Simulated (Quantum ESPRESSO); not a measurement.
The O K edge of atom 5 in Sr2YTaO6 (I4/m), with 1 Ta at 1.99 Å and 1 Y at 2.23 Å (bent, 152°, site symmetry m), was computed in 2 ways: full core hole (charged cell) and no core hole. Program and functional: Quantum ESPRESSO XSpectra, PBEsol, without spin-orbit coupling, Lorentzian half width 0.3 eV up to 4 eV, rising linearly to 2.5 eV at 25 eV; cells of 10 atoms.

Each run is counted from its own lowest empty level or Fermi level and scaled to a mean of 1 over its first 20 eV. (XSpectra's own axis starts at xe0, in the gap; it has been shifted.)

```tsv
E (eV)	run 1	run 2
-2.0	0.05	0.04
-1.5	0.07	0.06
-1.0	0.09	0.07
-0.5	0.15	0.11
0.0	0.33	0.23
0.5	0.94	0.54
1.0	1.64	1.12
1.5	0.80	1.14
2.0	0.99	0.86
2.5	1.39	1.35
3.0	1.28	1.36
3.5	1.18	1.28
4.0	1.20	1.19
4.5	1.32	1.21
5.0	1.53	1.34
5.5	1.68	1.41
6.0	1.58	1.41
6.5	1.40	1.36
7.0	1.36	1.27
7.5	1.35	1.22
8.0	1.30	1.23
8.5	1.21	1.25
9.0	1.14	1.22
9.5	1.11	1.18
10.0	1.10	1.21
10.5	1.09	1.26
11.0	1.04	1.26
11.5	0.96	1.20
12.0	0.88	1.09
12.5	0.81	0.99
13.0	0.76	0.91
13.5	0.72	0.85
14.0	0.70	0.80
14.5	0.68	0.76
15.0	0.67	0.73
15.5	0.66	0.70
16.0	0.65	0.67
16.5	0.64	0.65
17.0	0.63	0.63
17.5	0.62	0.61
18.0	0.62	0.59
18.5	0.61	0.58
19.0	0.62	0.57
19.5	0.63	0.57
20.0	0.65	0.58
20.5	0.67	0.59
21.0	0.69	0.60
21.5	0.72	0.61
22.0	0.74	0.63
22.5	0.76	0.64
23.0	0.78	0.66
23.5	0.79	0.68
24.0	0.81	0.70
24.5	0.82	0.71
25.0	0.83	0.73
25.5	0.84	0.74
26.0	0.83	0.75
26.5	0.82	0.75
27.0	0.80	0.75
27.5	0.78	0.73
28.0	0.76	0.71
28.5	0.74	0.69
29.0	0.72	0.67
29.5	0.71	0.66
30.0	0.71	0.65
30.5	0.71	0.64
31.0	0.72	0.64
31.5	0.72	0.64
32.0	0.73	0.65
```

Question: Which run is which?

Run 1: full core hole (charged cell) (area from −2 to 6 eV 7.7, main maxima 0.9 eV (1.67), 2.5 eV (1.39) and 5.6 eV (1.69)). Run 2: no core hole (area from −2 to 6 eV 7.0, main maxima 1.3 eV (1.33), 2.7 eV (1.44), 5.7 eV (1.42) and 10.7 eV (1.27)). With each curve scaled to its own mean, the area from −2 to 6 eV with the hole is 7.7 against 7.0, and the centre of weight from −1 to 20 eV moves by -0.3 eV (first and strongest maxima below 20 eV: 1.3 eV (1.33), 2.7 eV (1.44) and 5.7 eV (1.42) without the hole, 0.9 eV (1.67), 2.5 eV (1.39) and 5.6 eV (1.69) with it); the shape changes all the same, by 16 % r.m.s.

Wall times in the study that this comes from, which may hold more runs than are used here (PBEsol, Sr2YTaO6, 10 atoms, cutoff 50 Ry), on shared hosts:

| program | run | k-mesh | core hole | hardware | wall time |
| --- | --- | --- | --- | --- | --- |
| Quantum ESPRESSO's pw.x | SCF | 7×7×7 | – | 4 MPI ranks of Intel Xeon 6975P-C (Granite Rapids) | 4.1 min |
| Quantum ESPRESSO's xspectra.x | a stored spectrum broadened anew | 6×6×6 | – | 1 thread of Intel Xeon 6975P-C (Granite Rapids) | 8.7 s |
| Quantum ESPRESSO's pw.x | SCF | 4×4×4 | FCH | 4 MPI ranks of Intel Xeon 6975P-C (Granite Rapids) | 41 s |
| Quantum ESPRESSO's xspectra.x | a stored spectrum broadened anew | 5×5×5 | FCH | 1 thread of Intel Xeon 6975P-C (Granite Rapids) | 5.6 s |

Each time is that of one step. Some steps read the files of earlier runs, which need not all be listed here.

[Banner, clock and machine lines of the logs are left out without a mark of their own.]

[Logs are printed without paths, hosts, clocks, repeated set-up lines and the standing remarks that a program may print on its own settings, such as how far it seeks lower states.]

[Hosts, paths, dates, database ids (printed as entryN), source tags and the programs' standing remarks are cut or masked in the printed files.]

[Lists of maxima count a maximum above −3 eV only where it reaches 4 % of the highest in the window and stands out from its surroundings by 2 % of it (1.5 % where it reaches 55 %); shoulders and weaker maxima are passed over, and of the rest the first, up to two pre-edge ones and the few strongest are named.]

[This study's Quantum ESPRESSO runs used version 7.5.]
